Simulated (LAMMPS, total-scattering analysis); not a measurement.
## A molecular-dynamics model of 46SiO2-49TiO2-3Cr2O3-1BaO-1SnO2 (mol %) and its diffraction

Aim: the structure of 46SiO2-49TiO2-3Cr2O3-1BaO-1SnO2 (mol %) at 300 K, and the X-ray and neutron patterns it would give.

Method: classical molecular dynamics (LAMMPS) with the Morse and Coulomb pair potential with partial charges (Pedone, Malavasi, Menziani, Cormack and Segre, J. Phys. Chem. B 110, 11780 (2006)). Composition: Si 15.0, Ti 16.1, Cr 2.0, Ba 0.3, Sn 0.3, O 66.2 atom %; 601 atoms.

## The run

The step of 2 fs has to resolve the fastest vibration, that of the lightest atoms and stiffest bonds. The random start is relaxed with capped moves and melted at fixed volume, so that it is forgotten as far as a few ps allow. The hottest part of the cooling also runs at fixed volume, because an open network can foam at zero pressure; below that the barostat finds the density. Long-range Coulomb forces go by PPPM, as in the potential's fit.

in.lmp:

```
# melt and quench of 46SiO2-49TiO2-3Cr2O3-1BaO-1SnO2 (mol %)
units metal
atom_style charge
boundary p p p
region box block 0 20.0948 0 20.0948 0 20.0948
create_box 6 box
mass 1 28.0850   # Si
mass 2 47.8670   # Ti
mass 3 51.9961   # Cr
mass 4 137.3270   # Ba
mass 5 118.7100   # Sn
mass 6 15.9990   # O
create_atoms 1 random 90 5801 NULL overlap 1.5 maxtry 2000
create_atoms 2 random 97 5808 NULL overlap 1.5 maxtry 2000
create_atoms 3 random 12 5815 NULL overlap 1.5 maxtry 2000
create_atoms 4 random 2 5822 NULL overlap 1.5 maxtry 2000
create_atoms 5 random 2 5829 NULL overlap 1.5 maxtry 2000
create_atoms 6 random 398 5836 NULL overlap 1.5 maxtry 2000
pair_style hybrid/overlay pedone 5.5 coul/long 8.0
pair_coeff * * coul/long
pair_coeff 1 6 pedone 0.340554 2.006700 2.100000 1   # Si-O
pair_coeff 2 6 pedone 0.024235 2.254703 2.708943 1   # Ti-O
pair_coeff 3 6 pedone 0.399561 1.785079 2.340810 1   # Cr-O
pair_coeff 4 6 pedone 0.065011 1.547596 3.393410 5   # Ba-O
pair_coeff 5 6 pedone 0.079400 2.156770 2.633076 3   # Sn-O
pair_coeff 6 6 pedone 0.042395 1.379316 3.618701 22   # O-O
set type 1 charge 2.4
set type 2 charge 2.4
set type 3 charge 1.8
set type 4 charge 1.2
set type 5 charge 2.4
set type 6 charge -1.2
kspace_style pppm 1.0e-4
neigh_modify delay 0 every 1 check yes
thermo_style custom step time temp pe press density
thermo_modify norm yes
timestep 0.002
thermo 100
minimize 1e-4 1e-4 200 2000
reset_timestep 0
velocity all create 4000 5802 mom yes dist gaussian
fix lim all nve/limit 0.05
fix lan all langevin 4000 4000 0.2 5803 zero yes
thermo 500
run 1000 post no
unfix lim
unfix lan
thermo 1333
fix md all nvt temp 4000 4000 0.2
run 4000 post no
unfix md
thermo 4500
fix md all nvt temp 4000 2200 0.2
run 9000 post no
unfix md
thermo 1900
fix md all npt temp 2200 300 0.2 iso 0 0 2
run 9500 post no
unfix md
thermo 1250
fix md all npt temp 300 300 0.2 iso 0 0 2
run 2500 post no
unfix md
print "== production at 300 K"
dump d all custom 200 s0.traj id type xu yu zu
dump_modify d sort id format float %.3f
thermo 100
fix md all npt temp 300 300 0.2 iso 0 0 2
run 4000 post no
unfix md
undump d
```

```console
$ lmp -in in.lmp -log none -nocite
```

```text
[a thinned log: between the lines shown up to 5 are left out unmarked, longer gaps are marked]
LAMMPS (22 Jul 2025 - Update 4)
Created orthogonal box = (0 0 0) to (20.0948 20.0948 20.0948)
Created 90 atoms
Created 97 atoms
Created 12 atoms
Created 2 atoms
Created 2 atoms
Created 398 atoms
PPPM initialization ...
  G vector (1/distance) = 0.37304977
  grid = 20 20 20
  estimated relative force accuracy = 0.00010450014
   Step          Time           Temp          PotEng         Press         Density
         0   0              0              1.8865847      866574.17      3.0030164
       102   0.204          0             -16.120166      16620.6        3.0030164
      1.88658470907536  -16.1189053531458  -16.1201660188787
       500   1              1994.4595     -15.972425      47586.788      3.0030164
      1333   2.666          3047.5276     -15.833308      35599.125      3.0030164
   Step          Time           Temp          PotEng         Press         Density
[... 9 lines left out ...]
     19000   38             1175.695      -16.163638     -482.47372      2.7862491
   Step          Time           Temp          PotEng         Press         Density
     26000   52             319.72063     -16.296251      3034.5808      2.8177327
Loop time of 6.85254 s on 1 MPI rank(s) for 2500 steps with 601 atoms
== production at 300 K (one thermo line in eight is kept)
   Step          Time           Temp          PotEng         Press         Density
     26000   52             319.72063     -16.296251      3034.5538      2.8177327
     26800   53.6           304.66545     -16.294624     -1896.8823      2.7913195
     27600   55.2           296.02835     -16.295875     -1978.8535      2.7973163
     28400   56.8           304.32339     -16.297248      377.0907       2.8144081
     29200   58.4           296.8748      -16.296275      5599.533       2.8097538
     30000   60             304.22723     -16.295574      2218.3636      2.8112209
Loop time of 10.9479 s on 1 MPI rank(s) for 4000 steps with 601 atoms
```

Run time: 77 s on 1 thread of Intel(R) Xeon(R) Platinum 8559C (Emerald Rapids), with other jobs on the host, peak memory 0.1 GiB.

## Analysis

S(Q) is the Faber–Ziman total, Σ ci cj fi fj (Sij − 1)/⟨f⟩² + 1. Below 4 Å⁻¹ the partials are summed on the cell's own reciprocal vectors (from 0.31 Å⁻¹) and folded with a Gaussian of σ = 0.07 Å⁻¹; above it they are transforms of g(r) out to 10.3 Å, tapered over the last 40 %. X-rays take neutral-atom form factors, neutrons coherent lengths (Si 4.15071, Ti -3.37, Cr 3.635, Ba 5.07, Sn 6.2239, O 5.8037 fm). G(r) = 4πrρ₀[g(r) − 1] carries the resolution of a Lorch-windowed transform up to 25 Å⁻¹. The patterns are simulated, not measured. The potential has fixed partial charges and no three-body term, so angles and changes of cation coordination with composition are its weak points, and some glasses come out too dense. It is averaged over 21 frames.

| T (K) | state | density (g/cm³) | first clear X-ray maximum (Å⁻¹) | its height (X-ray) | first clear neutron maximum (Å⁻¹) | its height (neutron) | Si–O (Å) | O around Si | Ti–O (Å) | O on one former (%) | held | D over the elements, rough (10⁻⁹ m²/s) |
| --- | --- | --- | --- | --- | --- | --- | --- | --- | --- | --- | --- | --- |
| 300 | rigid | 2.801 | 1.84 | 1.67 | 2.65 | 2.88 | 1.61 | 4.00 | 1.79 | 48.2 | pressure | - |

neutron S(Q):

```csv
Q (Å⁻¹),300 K
0.8,-0.08
1.1,-0.04
1.4,-0.02
1.7,0.47
2.0,0.25
2.3,0.45
2.6,2.71
2.9,1.54
3.2,0.63
3.5,0.59
3.8,0.44
4.1,0.54
4.4,0.71
4.7,1.17
5.0,1.54
5.3,1.50
5.6,1.17
5.9,0.95
6.2,0.87
6.5,0.78
6.8,0.80
7.1,0.93
7.4,0.99
7.7,1.02
8.0,1.02
8.3,0.97
8.6,0.98
8.9,1.05
```

At 300 K the maxima of S(Q), Q in Å⁻¹ (height), are X-ray: 1.84 (1.67), 4.46 (1.47), 6.09 (0.95), 7.88 (1.19); neutron: 2.65 (2.88), 5.12 (1.57), 9.43 (1.12), 12.67 (1.14). Weak or low-Q maxima rest on few vectors and may or may not be a real pre-peak: neutron 0.42 (0.43), neutron 1.77 (0.53). Its shells:

```csv
pair,first peak (Å),g there,first minimum (Å),g there,neighbours,X-ray weight (f = Z),neutron weight
Si–O,1.61,20.6,2.06,0.00,"4.0 O per Si, 0.9 Si per O",0.16,0.29
Ti–O,1.79,15.4,2.28,0.07,"4.1 O per Ti, 1.0 Ti per O",0.27,-0.26
Cr–O,1.91,6.7,2.80,0.22,"5.3 O per Cr, 0.2 Cr per O",0.04,0.03
O–O,2.65,3.3,3.90,0.62,10.5,0.20,0.91
Si–Si,3.15,5.4,3.52,0.14,1.9,0.03,0.02
Si–Cr,3.21,2.6,3.72,0.25,"0.3 Cr per Si, 2.2 Si per Cr",0.01,0.01
Si–Ti,3.33,4.3,3.70,0.26,"2.0 Ti per Si, 1.9 Si per Ti",0.11,-0.04
Ti–Cr,3.43,3.5,4.64,0.46,"0.7 Cr per Ti, 5.3 Ti per Cr",0.02,0.00
Ti–Ti,3.46,4.1,3.84,0.39,2.3,0.09,0.02
```

Bonded neighbours (only these pairs count: cutoffs Si–O 2.06 Å, Ti–O 2.28 Å, Cr–O 2.8 Å): Si: 4 100 %; Ti: 4 86 %, 5 14 %; Cr: 4 2.1 %, 5 65 %, 6 33 %; O: 1 2.1 %, 2 89 %, 3 8.7 %. Bridging oxygens per network former of four or fewer bonds: Si: Q0 5.6 %, Q1 30 %, Q2 42 %, Q3 17 %, Q4 5.6 %. Oxygen by network formers bound (Si, B, P, Ge and Al count): none 31 %, one 48 %, two 21 %. O–Si–O peak at 110°, Si–O–Si peak at 142° and O–Ti–O peak at 104°. These counts come from 4 frames.

The tapered transform alone would put 2.46 at the neutron maximum of 2.65 Å⁻¹, where the reciprocal vectors give 2.88: a cut in r lowers sharp peaks, which is why the direct sum is used there.

**Reading.** The first Si–O shell holds 4.0 O at 1.61 Å, and g falls to nearly zero behind it. The first Ti–O shell holds 4.1 O at 1.79 Å, and g falls to nearly zero behind it. Anions around each cation, with the position of the first peak: Cr 5.3 (Cr–O 1.91 Å, to 2.80 Å), Ti 4.1 (Ti–O 1.79 Å, to 2.28 Å) and Si 4.0 (Si–O 1.61 Å, to 2.06 Å). The weights that differ most between the probes (X-ray, neutron): O–O 0.20 and 0.91, Ti–O 0.27 and -0.26 and Si–Ti 0.11 and -0.04. At 2.65 Å⁻¹ neutrons show a peak (2.88) where X-rays give 0.37: term by term, w(S − 1) with f = Z as a rough X-ray weight: Ti–O +0.78 against -0.82, O–O +1.95 against +0.43 and Si–O -0.94 against -0.51 (neutron against X-ray). The first X-ray maximum, at 1.84 Å⁻¹, has Q r₁ = 2.9, far below the 7.7 of dense packing: it marks order on a period of 3.4 Å, between structural units. The quench is many orders of magnitude faster than melt spinning, so the glass is little relaxed.

[Logs are printed without paths, hosts, clocks, repeated set-up lines and the standing remarks that a program may print on its own settings, such as how far it seeks lower states.]
